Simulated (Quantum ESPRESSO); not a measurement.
# LiBr (Fm-3m): phonons against volume, part 3 of 9

Aim: how the vibrations of LiBr shift with volume, and the expansion that follows.

Measurements to reproduce:
- volume expansion coefficient 149.4 1e-6/K and heat capacity C_P per formula unit 48.9 J/mol/K near room temperature (given in “High-Throughput Prediction of Finite-Temperature Properties using the Quasi-Harmonic Approximation”, 2016, arXiv:1603.06924)
- volume expansion coefficient 146.7 1e-6/K near room temperature (given in “Descriptors for thermal expansion in solids”, 2017, arXiv:1701.03966)

Quantum ESPRESSO 7.5; DFT PBE+D3(BJ), scalar-relativistic, plane waves, GBRV ultrasoft pseudopotentials.

So far. Step 2 (Probe on a coarse mesh): The start is under -1.8 GPa at this level and looks like an insulator or semiconductor on this mesh. Step 3 (Relaxation): After the last step pw.x solved the final cell once more on a basis chosen for it, which moves the energy without moving the atoms.

### 4. Ground state at this cell

A tight ground state at this cell gives the energy of this member; its pressure is the stress at this cutoff, which can carry an offset from the finite basis.

scf.in

```
 &control
    calculation='scf',
    prefix='x',
    outdir='./tmp',
    pseudo_dir='./pseudo',
    tprnfor=.true.,
    tstress=.true.,
 /
 &system
    ibrav=0,
    nat=2,
    ntyp=2,
    ecutwfc=45.0,
    ecutrho=270.0,
    occupations='fixed',
    nbnd=7,
    vdw_corr='grimme-d3',
    dftd3_version=4,
    dftd3_threebody=.false.,
 /
 &electrons
    conv_thr=1.0d-12,
    mixing_beta=0.7,
    electron_maxstep=100,
 /
ATOMIC_SPECIES
 Li      6.9400  Li.upf
 Br     79.9040  Br.upf
CELL_PARAMETERS angstrom
     0.000000000    2.689435046    2.689435046
     2.689435046    0.000000000    2.689435046
     2.689435046    2.689435046    0.000000000
ATOMIC_POSITIONS crystal
 Li     0.000000000   0.000000000   0.000000000
 Br     0.500000000   0.500000000   0.500000000
K_POINTS automatic
 8 8 8 0 0 0
```

Command:

```bash
$ OMP_NUM_THREADS=1 mpirun -n 4 pw.x -nk 4 -in scf.in > scf.out
```

What it wrote:

```text
[banner, memory and clock lines left out]
Program PWSCF v.7.5

     Message from routine setup:
     using ibrav=0 with symmetry is DISCOURAGED, use correct ibrav instead

     G-vector sticks info

     bravais-lattice index     =            0
     lattice parameter (alat)  =       7.1875  a.u.
     unit-cell volume          =     262.5486 (a.u.)^3
     number of atoms/cell      =            2
     number of atomic types    =            2
     number of electrons       =        10.00
     number of Kohn-Sham states=            7
     kinetic-energy cutoff     =      45.0000  Ry
     charge density cutoff     =     270.0000  Ry
     scf convergence threshold =      1.0E-12
     mixing beta               =       0.7000
     number of iterations used =            8  plain     mixing
     Exchange-correlation=  SLA  PW   PBX  PBC
                           (   1   4   3   4   0   0   0)

     celldm(1)=   7.187451  celldm(2)=   0.000000  celldm(3)=   0.000000
     celldm(4)=   0.000000  celldm(5)=   0.000000  celldm(6)=   0.000000

     crystal axes: (cart. coord. in units of alat)
               a(1) = (   0.000000   0.707107   0.707107 )
               a(2) = (   0.707107   0.000000   0.707107 )
               a(3) = (   0.707107   0.707107   0.000000 )

     reciprocal axes: (cart. coord. in units 2 pi/alat)
               b(1) = ( -0.707107  0.707107  0.707107 )
               b(2) = (  0.707107 -0.707107  0.707107 )
               b(3) = (  0.707107  0.707107 -0.707107 )

     PseudoPot. # 1 for Li read from file:
     ./pseudo/Li.upf
     Pseudo is Ultrasoft, Zval =  3.0
     Using radial grid of  751 points,  5 beta functions with:
                l(1) =   0
                l(2) =   0
                l(3) =   0
                l(4) =   1
                l(5) =   1
     Q(r) pseudized with 10 coefficients,  rinner =    1.150   1.150   1.150

     PseudoPot. # 2 for Br read from file:
     ./pseudo/Br.upf
     Pseudo is Ultrasoft + core correction, Zval =  7.0
     Using radial grid of  879 points,  6 beta functions with:
                l(1) =   0
                l(2) =   0
                l(3) =   1
                l(4) =   1
                l(5) =   2
                l(6) =   2
     Q(r) pseudized with  8 coefficients,  rinner =    1.100   1.100   1.100
                                                       1.100   1.100

     atomic species   valence    mass     pseudopotential
     Li                3.00     6.94000     Li( 1.00)
     Br                7.00    79.90400     Br( 1.00)

     48 Sym. Ops., with inversion, found

   Cartesian axes

     site n.     atom                  positions (alat units)
         1        Li     tau(   1) = (   0.0000000   0.0000000   0.0000000  )
         2        Br     tau(   2) = (   0.7071068   0.7071068   0.7071068  )

     DFT-D3 Dispersion Correction (no 3-body):
       Reference C6 values for interpolation:

         atom   Coordination number   C6
         Li         0.000          2326.89
         Li         0.987           170.64
         Br         0.000           334.26
         Br         0.997           338.48

       Values used:

         atom   Coordination number  R0_AB[au]  C6      C8
         Li         6.527            3.303    170.64  12899.87
         Br         6.106            3.181    338.48  21401.43

         Molecular C6 ( Ry / a.u.^6 ) =       941.93

     number of k points=    29
                       cart. coord. in units 2pi/alat
        k(    1) = (   0.0000000   0.0000000   0.0000000), wk =   0.0039062
        k(    2) = (   0.0883883   0.0883883  -0.0883883), wk =   0.0312500
        k(    3) = (   0.1767767   0.1767767  -0.1767767), wk =   0.0312500
        k(    4) = (   0.2651650   0.2651650  -0.2651650), wk =   0.0312500
        k(    5) = (  -0.3535534  -0.3535534   0.3535534), wk =   0.0156250
        k(    6) = (   0.1767767   0.0000000   0.0000000), wk =   0.0234375
        k(    7) = (   0.2651650   0.0883883  -0.0883883), wk =   0.0937500
        k(    8) = (   0.3535534   0.1767767  -0.1767767), wk =   0.0937500
        k(    9) = (  -0.2651650  -0.4419417   0.4419417), wk =   0.0937500
        k(   10) = (  -0.1767767  -0.3535534   0.3535534), wk =   0.0937500
        k(   11) = (  -0.0883883  -0.2651650   0.2651650), wk =   0.0937500
        k(   12) = (   0.0000000  -0.1767767   0.1767767), wk =   0.0468750
        k(   13) = (   0.3535534   0.0000000   0.0000000), wk =   0.0234375
        k(   14) = (   0.4419417   0.0883883  -0.0883883), wk =   0.0937500
        k(   15) = (  -0.1767767  -0.5303301   0.5303301), wk =   0.0937500
        k(   16) = (  -0.0883883  -0.4419417   0.4419417), wk =   0.0937500
[...]
k(   22) = (   0.3535534   0.1767767   0.0000000), wk =   0.0937500
        k(   23) = (  -0.2651650  -0.4419417   0.6187184), wk =   0.1875000
        k(   24) = (  -0.1767767  -0.3535534   0.5303301), wk =   0.0937500
        k(   25) = (  -0.1767767  -0.5303301   0.7071068), wk =   0.0937500
        k(   26) = (  -0.0883883  -0.4419417   0.6187184), wk =   0.1875000
        k(   27) = (   0.0000000  -0.3535534   0.5303301), wk =   0.0937500
        k(   28) = (  -0.7071068   0.1767767  -0.0000000), wk =   0.0468750
        k(   29) = (  -0.7071068   0.3535534   0.0000000), wk =   0.0234375

     Dense  grid:    19603 G-vectors     FFT dimensions: (  40,  40,  40)

     Smooth grid:    10777 G-vectors     FFT dimensions: (  32,  32,  32)

     Initial potential from superposition of free atoms

     starting charge       9.5492, renormalised to      10.0000
     Starting wfcs are    9 randomized atomic wfcs

     per-process dynamical memory:    26.2 Mb

     Self-consistent Calculation

     iteration #  1     ecut=    45.00 Ry     beta= 0.70
     Davidson diagonalization with overlap
     ethr =  1.00E-02,  avg # of iterations =  3.7

     Threshold (ethr) on eigenvalues was too large:
     Diagonalizing with lowered threshold

     Davidson diagonalization with overlap
     ethr =  1.63E-04,  avg # of iterations =  3.7

     total energy              =     -61.58173493 Ry
     estimated scf accuracy    <       0.01713988 Ry

     iteration #  2     ecut=    45.00 Ry     beta= 0.70
     Davidson diagonalization with overlap
     ethr =  1.71E-04,  avg # of iterations =  2.0

     total energy              =     -61.58257695 Ry
     estimated scf accuracy    <       0.00075942 Ry

     iteration #  3     ecut=    45.00 Ry     beta= 0.70
     Davidson diagonalization with overlap
     c_bands:  1 eigenvalues not converged
     ethr =  7.59E-06,  avg # of iterations =  5.6

     total energy              =     -61.58282285 Ry
     estimated scf accuracy    <       0.00001288 Ry

     iteration #  4     ecut=    45.00 Ry     beta= 0.70
     Davidson diagonalization with overlap
     ethr =  1.29E-07,  avg # of iterations =  5.4

     total energy              =     -61.58283570 Ry
     estimated scf accuracy    <       0.00000124 Ry

     iteration #  5     ecut=    45.00 Ry     beta= 0.70
     Davidson diagonalization with overlap
     ethr =  1.24E-08,  avg # of iterations =  3.9

     total energy              =     -61.58283615 Ry
     estimated scf accuracy    <       0.00000005 Ry

     iteration #  6     ecut=    45.00 Ry     beta= 0.70
     Davidson diagonalization with overlap
     ethr =  4.94E-10,  avg # of iterations =  4.4

     total energy              =     -61.58283619 Ry
     estimated scf accuracy    <          6.3E-09 Ry

     iteration #  7     ecut=    45.00 Ry     beta= 0.70
     Davidson diagonalization with overlap
     ethr =  6.29E-11,  avg # of iterations =  3.3

     total energy              =     -61.58283619 Ry
     estimated scf accuracy    <          4.2E-10 Ry

     iteration #  8     ecut=    45.00 Ry     beta= 0.70
     Davidson diagonalization with overlap
     ethr =  4.17E-12,  avg # of iterations =  3.8

     total energy              =     -61.58283619 Ry
     estimated scf accuracy    <          9.5E-12 Ry

     iteration #  9     ecut=    45.00 Ry     beta= 0.70
     Davidson diagonalization with overlap
     ethr =  1.00E-13,  avg # of iterations =  4.7

     End of self-consistent calculation

          k = 0.0000 0.0000 0.0000 (  1363 PWs)   bands (ev):

   -41.6656 -11.0732   2.6015   2.6015   2.6015   7.8487  13.1681

          k = 0.0884 0.0884-0.0884 (  1345 PWs)   bands (ev):

   -41.6654 -10.9994   1.9596   2.5537   2.5537   8.3836  12.4564

          k = 0.1768 0.1768-0.1768 (  1345 PWs)   bands (ev):

   -41.6648 -10.8111   0.7610   2.4454   2.4454   8.7623  11.8760

          k = 0.2652 0.2652-0.2652 (  1344 PWs)   bands (ev):

   -41.6643 -10.6064  -0.2072   2.3465   2.3465   8.4436  11.0182

          k =-0.3536-0.3536 0.3536 (  1350 PWs)   bands (ev):

   -41.6641 -10.5158  -0.5718   2.3079   2.3079   8.2608  10.7231

          k = 0.1768 0.0000 0.0000 (  1335 PWs)   bands (ev):

   -41.6653 -10.9740   2.0216   2.3823   2.3823   8.6881  12.5434

          k = 0.2652 0.0884-0.0884 (  1344 PWs)   bands (ev):

   -41.6649 -10.8216   1.0864   2.1940   2.2706   9.4014  11.4132

          k = 0.3536 0.1768-0.1768 (  1339 PWs)   bands (ev):

   -41.6643 -10.6176   0.0973   2.0574   2.0960   9.2464  10.7517

          k =-0.2652-0.4419 0.4419 (  1344 PWs)   bands (ev):

   -41.6640 -10.4841  -0.4345   1.8284   2.1357   8.9423  10.6170

          k =-0.1768-0.3536 0.3536 (  1341 PWs)   bands (ev):

   -41.6641 -10.5153  -0.3077   1.7185   2.2917   8.9686  10.9580

          k =-0.0884-0.2652 0.2652 (  1342 PWs)   bands (ev):

   -41.6645 -10.6881   0.4154   1.8029   2.4828   9.2451  11.3932

          k = 0.0000-0.1768 0.1768 (  1349 PWs)   bands (ev):

   -41.6650 -10.8863   1.3653   2.1283   2.5961   9.0119  11.8755

          k = 0.3536 0.0000 0.0000 (  1331 PWs)   bands (ev):

   -41.6646 -10.7143   0.8563   1.9060   1.9060  10.0667  11.1588

          k = 0.4419 0.0884-0.0884 (  1334 PWs)   bands (ev):

   -41.6642 -10.5423   0.1991   1.5851   1.7394   9.7514  10.6595

          k =-0.1768-0.5303 0.5303 (  1340 PWs)   bands (ev):

   -41.6639 -10.4044  -0.1994   1.1020   1.7673   9.4643  11.1653

          k =-0.0884-0.4419 0.4419 (  1335 PWs)   bands (ev):

   -41.6638 -10.3926  -0.1171   0.7422   1.9785   9.4517  11.6375

          k = 0.0000-0.3536 0.3536 (  1340 PWs)   bands (ev):

[...]
k = 0.5303-0.0000 0.0000 (  1339 PWs)   bands (ev):

[...]
k =-0.0884-0.6187 0.6187 (  1335 PWs)   bands (ev):

[...]
k = 0.0000-0.5303 0.5303 (  1334 PWs)   bands (ev):

[...]
k =-0.7071 0.0000 0.0000 (  1338 PWs)   bands (ev):

[...]
k = 0.3536 0.1768 0.0000 (  1341 PWs)   bands (ev):

   -41.6644 -10.6582   0.5414   1.5886   2.2064  10.0998  10.8303

          k =-0.2652-0.4419 0.6187 (  1337 PWs)   bands (ev):

   -41.6640 -10.4828  -0.0261   1.1998   2.0217   9.9502  10.6122

          k =-0.1768-0.3536 0.5303 (  1324 PWs)   bands (ev):

   -41.6639 -10.4062  -0.2736   1.0948   1.9171   9.7684  10.5786

          k =-0.1768-0.5303 0.7071 (  1339 PWs)   bands (ev):

   -41.6639 -10.4027  -0.1144   1.1245   1.5886   9.7566  10.6403

          k =-0.0884-0.4419 0.6187 (  1338 PWs)   bands (ev):

   -41.6637 -10.3241  -0.1009   0.6101   1.5363   9.9163  11.4516

          k = 0.0000-0.3536 0.5303 (  1336 PWs)   bands (ev):

   -41.6638 -10.3589   0.1233   0.4072   1.7389  10.1300  11.1786

          k =-0.7071 0.1768-0.0000 (  1334 PWs)   bands (ev):

   -41.6636 -10.2870  -0.3831   0.9491   1.3298   9.4830  10.4072

          k =-0.7071 0.3536 0.0000 (  1348 PWs)   bands (ev):

   -41.6636 -10.2902   0.2088   0.2088   1.3324  10.8465  11.3153

     highest occupied, lowest unoccupied level (ev):     2.6015    7.8487

!    total energy              =     -61.58283619 Ry
     estimated scf accuracy    <          2.1E-13 Ry

     The total energy is the sum of the following terms:
     one-electron contribution =      -7.58773864 Ry
     hartree contribution      =       6.35132441 Ry
     xc contribution           =     -29.64422081 Ry
     ewald contribution        =     -30.66436920 Ry
     DFT-D3 Dispersion         =      -0.03783195 Ry

     convergence has been achieved in   9 iterations

     Forces acting on atoms (cartesian axes, Ry/au):

     atom    1 type  1   force =     0.00000000    0.00000000   -0.00000000
     atom    2 type  2   force =     0.00000000   -0.00000000    0.00000000

     Total force =     0.000000     Total SCF correction =     0.000000

     Computing stress (Cartesian axis) and pressure

          total   stress  (Ry/bohr**3)                   (kbar)     P=       -0.05
  -0.00000033  -0.00000000  -0.00000000           -0.05       -0.00       -0.00
  -0.00000000  -0.00000033   0.00000000           -0.00       -0.05        0.00
  -0.00000000   0.00000000  -0.00000033           -0.00        0.00       -0.05

     XML data file, charge density, pseudopotentials, collected wavefunctions
```

It took 3.5 s on 4 MPI ranks of Intel Xeon Platinum 8488C (Sapphire Rapids), shared host; 13 s of CPU time.

On a basis chosen for the relaxed cell the pressure is -0.005 GPa, small enough for phonons.

### 5. Ph1.000 field d3hess

d3hess.in

```
 &input
    prefix='x',
    outdir='./tmp',
    step=0.001,
 /
```

Command:

```bash
$ d3hess.x -in d3hess.in > d3hess.out
```

What it wrote:

```text
[banner, memory and clock lines left out]
Program d3hess v.7.5

     ./tmp/x.save/

     IMPORTANT: XC functional enforced from input :
     Exchange-correlation= PBE
                           (   1   4   3   4   0   0   0)
     Any further DFT definition will be discarded
     Please, verify this is what you really want

     G-vector sticks info

     Differentiation step:           0.001000000000
     DFT-D3 version:    4
     DFT-D3 threebody: F
     Using a general (and memory consuming) algorithm for any q

 |G(force)| =   8.9149749970456986E-003  supercell gradient
 |G(force)| =   2.6566521167331116E-008  supercell gradient for atoms in the unit cell
 |G(force)| =   2.6566521167331116E-008  unit cell gradient

     Number of images for CN:    7   7   7

     Number of images for VdW:   17  17  17

     DFT-D3 dispersion forces in the unit cell:
     atom    1 type  1   force =    -0.00000001   -0.00000001   -0.00000001
     atom    2 type  2   force =     0.00000001    0.00000001    0.00000001

     Number of cells replicated along each semiaxis:   17  17  17

     Number of cells used for Hessian allocations:   17  17  17
     Number of cells in the supercell (Hessian):     42875
     Number of atoms in the supercell (Hessian):     85750
     Hessian allocation dimensions:   1543500

     Three body terms in DFT-D3 disabled for Hessian calculation
     Displacement step:    1   1  -1

 |G(force)| =   8.2457156726509079E-003  supercell gradient
 |G(force)| =   8.4681216523006878E-008  supercell gradient for atoms in the unit cell
 |G(force)| =   8.4681216523006878E-008  unit cell gradient
     Displacement step:    1   1   1

 |G(force)| =   8.2456965501531559E-003  supercell gradient
 |G(force)| =   4.9275845301890679E-008  supercell gradient for atoms in the unit cell
 |G(force)| =   4.9275845301890679E-008  unit cell gradient
 |H(unit cell)| =   1.1624637245756243E-007
     Displacement step:    1   2  -1

 |G(force)| =   8.2457156726499278E-003  supercell gradient
 |G(force)| =   8.4681216522834228E-008  supercell gradient for atoms in the unit cell
 |G(force)| =   8.4681216522834228E-008  unit cell gradient
     Displacement step:    1   2   1

 |G(force)| =   8.2456965501532687E-003  supercell gradient
 |G(force)| =   4.9275845301842081E-008  supercell gradient for atoms in the unit cell
 |G(force)| =   4.9275845301842081E-008  unit cell gradient
 |H(unit cell)| =   1.1624637245591005E-007
     Displacement step:    1   3  -1

 |G(force)| =   8.2457156726505176E-003  supercell gradient
 |G(force)| =   8.4681216522798203E-008  supercell gradient for atoms in the unit cell
 |G(force)| =   8.4681216522798203E-008  unit cell gradient
     Displacement step:    1   3   1

 |G(force)| =   8.2456965501528263E-003  supercell gradient
 |G(force)| =   4.9275845301762744E-008  supercell gradient for atoms in the unit cell
 |G(force)| =   4.9275845301762744E-008  unit cell gradient
 |H(unit cell)| =   1.1624637245680349E-007
     Displacement step:    2   1  -1

 |G(force)| =   8.9149199219542060E-003  supercell gradient
 |G(force)| =   1.1645346987245532E-007  supercell gradient for atoms in the unit cell
 |G(force)| =   1.1645346987245532E-007  unit cell gradient
     Displacement step:    2   1   1

 |G(force)| =   8.9153449104730983E-003  supercell gradient
 |G(force)| =   1.3414781598825047E-007  supercell gradient for atoms in the unit cell
 |G(force)| =   1.3414781598825047E-007  unit cell gradient
 |H(unit cell)| =   2.3289059649902590E-007
     Displacement step:    2   2  -1

 |G(force)| =   8.9149199219544541E-003  supercell gradient
 |G(force)| =   1.1645346987563889E-007  supercell gradient for atoms in the unit cell
 |G(force)| =   1.1645346987563889E-007  unit cell gradient
     Displacement step:    2   2   1

 |G(force)| =   8.9153449104725727E-003  supercell gradient
 |G(force)| =   1.3414781598710624E-007  supercell gradient for atoms in the unit cell
 |G(force)| =   1.3414781598710624E-007  unit cell gradient
 |H(unit cell)| =   2.3289059649899273E-007
     Displacement step:    2   3  -1

 |G(force)| =   8.9149199219538296E-003  supercell gradient
 |G(force)| =   1.1645346987250556E-007  supercell gradient for atoms in the unit cell
 |G(force)| =   1.1645346987250556E-007  unit cell gradient
     Displacement step:    2   3   1

 |G(force)| =   8.9153449104728538E-003  supercell gradient
 |G(force)| =   1.3414781598462750E-007  supercell gradient for atoms in the unit cell
 |G(force)| =   1.3414781598462750E-007  unit cell gradient
 |H(unit cell)| =   2.3289059649229302E-007

     Writing Hessian on file: ./tmp/x.hess
```

Run time: 2.1 s. Hardware: 1 thread.

(Part 3 of 9 ends here.)

[Logs are printed without paths, hosts, clocks, repeated set-up lines and the standing remarks that a program may print on its own settings, such as how far it seeks lower states.]

[Hosts, paths, dates, database ids (printed as entryN), source tags and the programs' standing remarks are cut or masked in the printed files.]

[A step with changed settings may run another functional than the one named; its input shows which.]

[Of the runs on displaced cells, only some may be shown.]
